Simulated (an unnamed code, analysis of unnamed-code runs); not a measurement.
# A hop of H in MgH2 (P4_2/mnm), charge 0, part 4 of 4

How high is the barrier when H changes place in MgH2 (P4_2/mnm)? The case: V_H hop (2.5 Å), charge 0, in a cell of 72 host atoms with 1 H taken out.

unnamed code; plane-wave PAW DFT, r2SCAN; nudged elastic band between two relaxed defect structures.

So far, barrier forward (eV): step 4 (nudged elastic band, charge 0) 1.24.

## Step 5: Single point at the start point, r2SCAN, denser k-mesh

Three single points on a mesh of more k-points (start, top, end) test the sampling. The start is shown; top and end are run alike.

This step: plane-wave PAW DFT, r2SCAN; single point of a defect supercell on a structure of the r2SCAN path.

The input, q0_M1.start.mesh/input.yaml:

```yaml
crystal:
  lattice:
    - [8.97000988, 0.0, 0.0]
    - [0.0, 8.97000988, 0.0]
    - [0.0, 0.0, 8.98962369]
  atoms:
    - { symbol: Mg, position: [0.24943758, 0.24964662, 0.16641253] }
    - { symbol: Mg, position: [0.0003199, -0.00042605, 0.00032976] }
[... 4 atom lines left out ...]
    - { symbol: Mg, position: [0.25007139, 0.25172966, 0.49998332] }
[... 1 atom line left out ...]
    - { symbol: H, position: [0.34678202, 0.34841679, 0.33255193] }
[... 5 atom lines left out ...]
    - { symbol: H, position: [0.34675736, 0.34837404, 0.66750017] }
[... 9 atom lines left out ...]
    - { symbol: Mg, position: [0.25054478, 0.75021809, 0.5000739] }
[... 15 atom lines left out ...]
    - { symbol: H, position: [0.59801902, 0.40229801, 0.16667076] }
    - { symbol: Mg, position: [0.75028902, 0.25024755, 0.50036721] }
[... 4 atom lines left out ...]
    - { symbol: H, position: [0.59560314, 0.40409918, 0.50014949] }
[... 12 atom lines left out ...]
    - { symbol: Mg, position: [0.74823779, 0.75038788, 0.50031845] }
    - { symbol: Mg, position: [0.50003, 0.50002816, 0.33163386] }
[... 2 atom lines left out ...]
    - { symbol: H, position: [0.6514485, 0.65355436, 0.33299473] }
[... 2 atom lines left out ...]
    - { symbol: Mg, position: [0.49987655, 0.50011789, 0.66855363] }
[... 2 atom lines left out ...]
    - { symbol: H, position: [0.65154917, 0.6534707, 0.66754801] }
    - { symbol: H, position: [0.5974363, 0.90282954, 0.83349206] }
basis:
  ecutwfc: 500
  xc_grid: 2
hamiltonian:
  xc: r2scan
kpoints:
  mp_grid: { grid: [2, 2, 2], shift: [0.5, 0.5, 0.5] }
magnetization:
  spin_polarized: true
  initial_magnetization: 1
  spin_locking: { lock_magnetization: hard }
scf:
  occupations: { method: fixed }
  max_iter: 100
output:
  forces: true
  eigenvalues: true
checkpoint:
  write: "../q0_M1.start.mesh.run"
  compress: false
  write_wavefunctions: false
  write_every: 100000
```

Command:

```
dft run input.yaml --threads 4 --pin off --max-ram 7536MiB --backend cpu --events-out ev --progress --plain --runs-dir out
```

Numbers of over 12 decimals in the logs are rounded to 6 here.

The program printed:

```text
[...]
Crystal: 71 atoms, lattice volume = 723.315 Å³
Basis set: ecut = 500 eV, 18333 PW (Γ), exchange–correlation on 144×144×144 points (8 copies of the dense FFT grid, shifted against one another)
Bands: 215, of which v1, the nominal top of the filled ones, is band 144 counted from 1 (143 counted from 0)
Symmetry: 1 space group operations
[...]
k-points: 4 of 8 (time reversal used)
[...]
Starting moments: Σ|m| = 1 μB on 71 of 71 sites
[...]
SCF iter   1: F=—  HF=-47007.005401 eV  |F-HF|=—  |Δ(HF+E_count)|=         —  Δρ=4.01e-2 (↑3.97e-2 ↓4.01e-2)  dr2=4.17e1  dr2_τ=6.32e-2  dr2_m=4.88e-2  M=1.000 μB ∫|m|=1.020 μB  β_m=1.20  ethr=3.10e-3  ⟨swp⟩=5.0  Hψ=5432  notcnv=0  defer=528
[...]
atom   2  Mg     0.00932812    -0.00139580    -0.00138608
  [... 4 atoms left out ...]
  atom   7  Mg    -0.00208316     0.00110045     0.00277091
  [... 1 atom left out ...]
  atom   9  H      0.00990088     0.01991227     0.00626265
  [... 5 atoms left out ...]
  atom  15  H      0.01099766     0.02173787    -0.00418482
  [... 9 atoms left out ...]
  atom  25  Mg    -0.00869797     0.00090993     0.00117849
  [... 21 atoms left out ...]
  atom  47  H     -0.00535132     0.01061475     0.00060825
  [... 12 atoms left out ...]
  atom  60  Mg     0.00271059    -0.00310158    -0.00086242
  atom  61  Mg     0.00188586     0.00004420     0.00431758
  [... 2 atoms left out ...]
  atom  64  H     -0.01600489    -0.01151787     0.00252829
  [... 2 atoms left out ...]
  atom  67  Mg     0.00502242    -0.00016219    -0.00100588
  [... 2 atoms left out ...]
  atom  70  H     -0.01760817    -0.01211766    -0.00495988
  [... 1 atom left out ...]
  max |Σ_I F_I| component: 4.81e-3 eV/Å
--- Band table (eV; the first three rows and the last of 8) ---
[...]
[... further k-points left out ...]
[key lines of the parts left out:]
SCF converged after 13 iterations
Magnetization: 1.0000 μB (144.0000 up, 143.0000 down)
Free energy (F): -47000.851924 eV
Fermi energy:    3.986005 (↑ 3.986005, ↓ 1.561643) eV
```

It took 1.8 min on 4 threads of Arm Neoverse V2, shared host; peak memory 4.3 GiB.

This step gave:

| Item | Value |
| --- | --- |
| free energy | -47000.8519 eV |
| total moment | 1 μB |
| integral of the absolute spin density | 1.068 μB |
| spin contamination | 0.002509 |

## Step 6: Barrier from single points, r2SCAN, denser k-mesh

Analysis of the runs above: barrier from r2SCAN single points on the r2SCAN path.

It gives:

- barrier forward: 1.187 eV
- barrier backward: 1.187 eV
- end less start: -1.87e-4 eV

This gives 1.187 eV against the band's 1.236 eV (backward 1.187 against 1.236 eV), so the sampling was enough for this path.

## Step 7: Single point at the top of the path, r2SCAN

A single point at the top of the band gives the levels near the gap and the populations there.

This step: plane-wave PAW DFT, r2SCAN; single point of a defect supercell on a structure of the r2SCAN path.

The input, q0_M1.top.probe/input.yaml:

```yaml
crystal:
  lattice:
    - [8.97000988, 0.0, 0.0]
    - [0.0, 8.97000988, 0.0]
    - [0.0, 0.0, 8.98962369]
  atoms:
    - { symbol: Mg, position: [0.24814983, 0.24831437, 0.16655861] }
    - { symbol: Mg, position: [6.335e-05, 0.0002464, 0.000198] }
[... 4 atom lines left out ...]
    - { symbol: Mg, position: [0.25450495, 0.25468808, 0.50018634] }
[... 1 atom line left out ...]
    - { symbol: H, position: [0.34697905, 0.34718762, 0.32694976] }
[... 5 atom lines left out ...]
    - { symbol: H, position: [0.34698238, 0.3471893, 0.67340764] }
[... 9 atom lines left out ...]
    - { symbol: Mg, position: [0.2477653, 0.75252809, 0.50019311] }
[... 15 atom lines left out ...]
    - { symbol: H, position: [0.599451, 0.40084741, 0.15964061] }
    - { symbol: Mg, position: [0.7523835, 0.24790681, 0.50018249] }
[... 4 atom lines left out ...]
    - { symbol: H, position: [0.50002654, 0.50020899, 0.50018762] }
[... 12 atom lines left out ...]
    - { symbol: Mg, position: [0.74563594, 0.74579156, 0.50018941] }
    - { symbol: Mg, position: [0.50006492, 0.50024202, 0.31378282] }
[... 2 atom lines left out ...]
    - { symbol: H, position: [0.65314969, 0.65329479, 0.32695209] }
[... 2 atom lines left out ...]
    - { symbol: Mg, position: [0.50007279, 0.50024047, 0.68659127] }
[... 2 atom lines left out ...]
    - { symbol: H, position: [0.65314089, 0.65331169, 0.67343951] }
    - { symbol: H, position: [0.59803483, 0.90345736, 0.83355814] }
basis:
  ecutwfc: 500
  xc_grid: 2
hamiltonian:
  xc: r2scan
kpoints:
  mp_grid: { grid: [1, 1, 1] }
magnetization:
  spin_polarized: true
  initial_magnetization: 1
  spin_locking: { lock_magnetization: hard }
scf:
  occupations: { method: fixed }
  max_iter: 100
output:
  forces: true
  eigenvalues: true
  eigenstates: { localisation: true }
  populations: true
  write_density: true
  write_potential: true
  volumetric_format: npy
  elf: true
checkpoint:
  write: "../q0_M1.top.probe.run"
  compress: false
  write_wavefunctions: false
  write_every: 100000
```

The program printed:

```text
[...]
Crystal: 71 atoms, lattice volume = 723.315 Å³
Basis set: ecut = 500 eV, 18333 PW (Γ), exchange–correlation on 144×144×144 points (8 copies of the dense FFT grid, shifted against one another)
Bands: 215, of which v1, the nominal top of the filled ones, is band 144 counted from 1 (143 counted from 0)
Symmetry: 1 space group operations
[...]
k-points: 1
[...]
Starting moments: Σ|m| = 1 μB on 71 of 71 sites
[...]
SCF iter   1: F=—  HF=-47005.403600 eV  |F-HF|=—  |Δ(HF+E_count)|=         —  Δρ=4.08e-2 (↑4.04e-2 ↓4.08e-2)  dr2=4.34e1  dr2_τ=6.77e-2  dr2_m=2.99e-2  M=1.000 μB ∫|m|=1.038 μB  β_m=1.20  ethr=3.10e-3  ⟨swp⟩=5.0  Hψ=1314  notcnv=0  defer=136
[...]
[... 2 atoms left out ...]
  atom  67  Mg    -0.00018393     0.00070717    -0.00305353
  [... 2 atoms left out ...]
  atom  70  H     -0.00332399    -0.00333181    -0.01180283
  [... 1 atom left out ...]
  max |Σ_I F_I| component: 3.61e-3 eV/Å
--- Band table (eV) ---
[...]
--- Löwdin populations: 71 sites ---
  site symbol       q [e]    m [muB]
     0     Mg      8.5181    -0.0001
     1     Mg      8.5132     0.0008
[...]
6     Mg      8.5103    -0.0009
  [... 1 atom left out ...]
     8      H      1.7075     0.0003
[...]
14      H      1.7075     0.0003
[...]
41     Mg      8.6549     0.1621
[...]
46      H      1.6442    -0.0406
  [... 12 atoms left out ...]
    59     Mg      8.5103    -0.0009
    60     Mg      8.5152     0.0129
  [... 2 atoms left out ...]
    63      H      1.7075     0.0003
  [... 2 atoms left out ...]
    66     Mg      8.5152     0.0129
  [... 2 atoms left out ...]
    69      H      1.7075     0.0003
  [... 1 atom left out ...]
  spilling = 0.007297 (of n_electrons = 287.000000)
[key lines of the parts left out:]
SCF converged after 13 iterations
Magnetization: 1.0000 μB (144.0000 up, 143.0000 down)
Free energy (F): -46998.601110 eV
Fermi energy:    5.142246 (↑ 5.142246, ↓ 1.462347) eV
```

It took 24 s on 4 threads; peak memory 1.7 GiB.

Read from the output:

| Item | Value |
| --- | --- |
| free energy | -46998.6011 eV |
| total moment | 1 μB |
| integral of the absolute spin density | 1.151 μB |
| spin contamination | 0.009027 |

From eigenstates.tsv, first k-point; energies on the run's zero. The participation number counts the atoms that a state is spread over, of 71; bands count from 0.

```csv
spin,band,energy (eV),occupation,participation,largest share on,share
down,137,1.185,1.00,16.5,H68,0.09
down,138,1.192,1.00,16.8,H27,0.08
down,139,1.196,1.00,17.7,H38,0.10
down,140,1.206,1.00,17.3,H12,0.10
down,141,1.235,1.00,16.9,H4,0.08
down,142,1.462,1.00,12.8,H47,0.20
down,143,6.259,0.00,21.1,H47,0.14
down,144,6.883,0.00,58.2,H5,0.02
down,145,7.053,0.00,43.0,H47,0.06
down,146,7.357,0.00,54.6,Mg7,0.03
down,147,7.494,0.00,56.4,Mg30,0.03
up,138,1.171,1.00,12.7,H38,0.13
up,139,1.179,1.00,16.5,H68,0.09
up,140,1.189,1.00,20.4,H58,0.08
up,141,1.234,1.00,16.9,H4,0.08
up,142,1.433,1.00,13.6,H47,0.18
up,143,5.142,1.00,12.9,H47,0.20
up,144,6.629,0.00,21.4,H47,0.12
up,145,6.859,0.00,58.6,H5,0.02
up,146,7.352,0.00,56.4,Mg7,0.03
up,147,7.465,0.00,48.3,Mg61,0.04
up,148,7.494,0.00,48.4,Mg30,0.04
```

Under r2SCAN at the zone centre alone, the highest filled state is spin up, spread over 13 of 71 atoms, and the lowest empty one, 1.12 eV above it, is spin down, spread over 21 of 71 atoms.

Valence electrons by atom (Löwdin), nearest atoms first, with the excess over far atoms of the same element, which can also hold differences between inequivalent host sites (the log counts sites from 0):

```csv
atom,distance from the centre (Å),electrons,excess
H47,0.00,1.644,-0.067
Mg61,1.67,8.515,0.000
Mg67,1.68,8.515,0.000
H9,2.49,1.708,-0.004
H15,2.49,1.708,-0.004
H64,2.49,1.708,-0.004
H70,2.49,1.708,-0.004
Mg7,3.11,8.510,-0.005
```

The atoms' spheres hold 0.13 of the 1 μB, none over 0.03 μB.

Spin density in the ab plane at fractional z = 0.500, through the centre, with atoms of Mg and H within 0.45 Å of it.

Ten even steps from '_' (-0.066 e/Å³) to '@' (0.055 e/Å³), each cell a mean:
```
++++++++++++++++++++++++++++++++++++++++++++++++++
++++++++++++++++++++++++++++****++++++++++++++++++
++++++++++++++++++++++++++++++**++++++++++++++++++
++++++++++++++++++++++++++++++++++++++++++++++++++
++++++++++++++++++**++++++++++++++++++++++++++++++
++++++++++++**++********++++++++++++++++++++++++++
++++++++++++++**##%%####**++++++++++++++++++++++++
++++++++++++**##@@@@%%##****++++++++++++++++++++++
++++++++++**##%%@@@@@@%%##**++++++++++++++++****++
++++++++++**##%%@@@@@@%%**++++++++++++++++++****++
++++++++++++**##%%%%%%**==--==++++++++++++++++++++
++++++++++++******##**==__..++********++++++++++++
++++++++++++++++****++--..--**######****++++++++++
++++**++++++++++++++++==++**%%%%%%%%##**++++++++++
++******++++++++++++++++**##%%@@@@@@##**++++++++++
++++++++++++++++++++++++**##%%@@@@@@##**++++++++++
++++++++++++++++++++++++**####%%%%##**++++++++++++
++++++++++++++++++++++++++**######**++**++++++++++
++++++++++++++++++++++++++++******++++++++++++++++
++++++++++++++++++++++++++++++++++++++++++++++++++
++++++++++++++++++++++++++++++++++++++++++++++++++
++++++++++++++++++****++++++++++++++++++++++++++++
++++++++++++++++++++**++++++++++++++++++++++++++++
++++++++++++++++++++++++++++++++++++++++++++++++++
```
Columns run along a (9.0 Å), rows up along b (9.0 Å). Atoms in or near the plane, at fractional coordinates: Mg at (0.25, 0.25), H at (0.40, 0.10), H at (0.10, 0.40), Mg at (0.25, 0.75), H at (0.10, 0.90), Mg at (0.75, 0.25), H at (0.90, 0.10), H at (0.50, 0.50), Mg at (0.75, 0.75), H at (0.90, 0.60), H at (0.60, 0.90).

Electrostatic potential energy in the ab plane at fractional z = 0.500, through the centre, with atoms of Mg and H within 0.45 Å of it. With pseudopotentials it is smooth inside the atoms' cores, unlike the true potential.

Ten even steps from '_' (-53 eV) to '@' (8 eV), each cell a mean:
```
@@@@@@@@@@@@@@@@@@@@@@@@@@@@@@@@@@@@@@@@@@@@@@@@@@
@@%%==**@@@@@@@@@@@@@@@@@@@@**==%%@@@@@@@@@@@@@@@@
@@%%==**@@@@@@@@@@@@@@@@@@@@**==%%@@@@@@@@@@@@@@@@
@@@@%%%%%%######%%@@@@@@@@@@@@%%%%%%####%%@@@@@@@@
@@@@@@%%##--..--##%%@@@@@@@@@@@@%%**::--**%%@@@@@@
@@@@@@%%**______**%%@@@@@@@@@@@@##::____==%%@@@@@@
@@@@@@%%**..__::**%%@@@@@@@@@@@@##--____==%%@@@@@@
@@@@@@@@%%**++**%%@@@@@@@@@@@@@@%%##==++##%%@@@@@@
@@@@@@@@@@%%%%%%@@@@@@@@@@@@@@@@@@%%%%%%%%%%**##@@
@@@@@@@@@@@@@@@@@@@@@@@@@@@@@@@@@@@@@@@@@@%%--==@@
@@@@@@@@@@@@@@@@@@@@@@@@%%%%@@@@@@@@@@@@@@@@%%%%@@
@@@@@@@@@@@@@@@@@@@@@@%%--++@@@@@@@@@@@@@@@@@@@@@@
@@@@@@@@@@@@@@@@@@@@@@%%**##@@@@@@@@@@@@@@@@@@@@@@
@@%%++##@@@@@@@@@@@@@@@@@@@@@@@@@@@@@@@@@@@@@@@@@@
@@##--**@@@@@@@@@@@@@@@@@@@@@@@@@@@@@@@@@@@@@@@@@@
@@@@%%@@%%######%%@@@@@@@@@@@@@@@@%%####%%@@@@@@@@
@@@@@@@@##--..::**%%@@@@@@@@@@@@%%**::::++%%@@@@@@
@@@@@@%%**..____++%%@@@@@@@@@@@@%%--____::##@@@@@@
@@@@@@@@##::__..**%%@@@@@@@@@@@@%%==____--##@@@@@@
@@@@@@@@%%##++**%%@@@@@@@@@@@@@@%%##++++##%%@@@@@@
@@@@@@@@@@%%%%%%@@%%**@@@@@@@@@@@@%%%%%%%%%%**##@@
@@@@@@@@@@@@@@@@@@++::%%@@@@@@@@@@@@@@@@@@%%--==@@
@@@@@@@@@@@@@@@@@@%%##@@@@@@@@@@@@@@@@@@@@@@##%%@@
@@@@@@@@@@@@@@@@@@@@@@@@@@@@@@@@@@@@@@@@@@@@@@@@@@
```
Columns run along a (9.0 Å; values clipped at the 3rd and 97th percentile), rows up along b (9.0 Å). Atoms in or near the plane, at fractional coordinates: Mg at (0.25, 0.25), H at (0.40, 0.10), H at (0.10, 0.40), Mg at (0.25, 0.75), H at (0.10, 0.90), Mg at (0.75, 0.25), H at (0.90, 0.10), H at (0.50, 0.50), Mg at (0.75, 0.75), H at (0.90, 0.60), H at (0.60, 0.90).

ELF in the ab plane at fractional z = 0.500, through the centre, with atoms of Mg and H within 0.45 Å of it. It is the smooth field of the valence electrons, not physical close to the nuclei.

Ten even steps from '0' (0.22 × 1e-1) to '9' (10.00 × 1e-1), each cell a mean:
```
5899930002323799971001221
8999960000015999983000002
8999940000005999972000002
7999400000003899720000001
2674033300000476113310000
0110132310100011032330000
0000133311320000033320342
2000012104642000002205998
6000000147765200000059999
6100001367888730000289999
4110000246899983000179999
2455200025899996200036875
5899830002799997521001222
8999960000379987642000002
9999940000025777741000002
7999500000001467410000001
2774033310000244013310000
0110132320000011033230000
0000033311431000023320342
2000001127985000002214998
5000000279998200000049999
6100000599998300000289999
4100000599996211000189999
2465300168973256510037885
```
Columns run along a (9.0 Å), rows up along b (9.0 Å). Atoms in or near the plane, at fractional coordinates: Mg at (0.25, 0.25), H at (0.40, 0.10), H at (0.10, 0.40), Mg at (0.25, 0.75), H at (0.10, 0.90), Mg at (0.75, 0.25), H at (0.90, 0.10), H at (0.50, 0.50), Mg at (0.75, 0.75), H at (0.90, 0.60), H at (0.60, 0.90).

## Step 8: What came out

```
barrier forward                                   : 1.24 eV
barrier backward                                  : 1.24 eV
end less start                                    : 0.00 eV
hop length                                        : 2.43 Å
band iterations, as the log counts them           : 5
barrier from single points, r2SCAN, denser k-mesh : 1.19 eV
```

The top of the band lies 1.24 eV above the start and 1.24 eV above the end, which are alike in energy and neighbours. For hydrogen, zero-point energy and tunnelling change the rate much, so no rate follows from this barrier alone. At the top H47 stands 1.68 Å from its nearest Mg, 0.27 Å closer than at the start. What this leaves open: periodic copies of the defect are only 9.0 Å apart; r2SCAN makes the gap too small and tends to spread out bound carriers.

[Logs are printed without paths, hosts, clocks, repeated set-up lines and the standing remarks that a program may print on its own settings, such as how far it seeks lower states.]

[Hosts, paths, dates, database ids (printed as entryN), source tags and the programs' standing remarks are cut or masked in the printed files.]
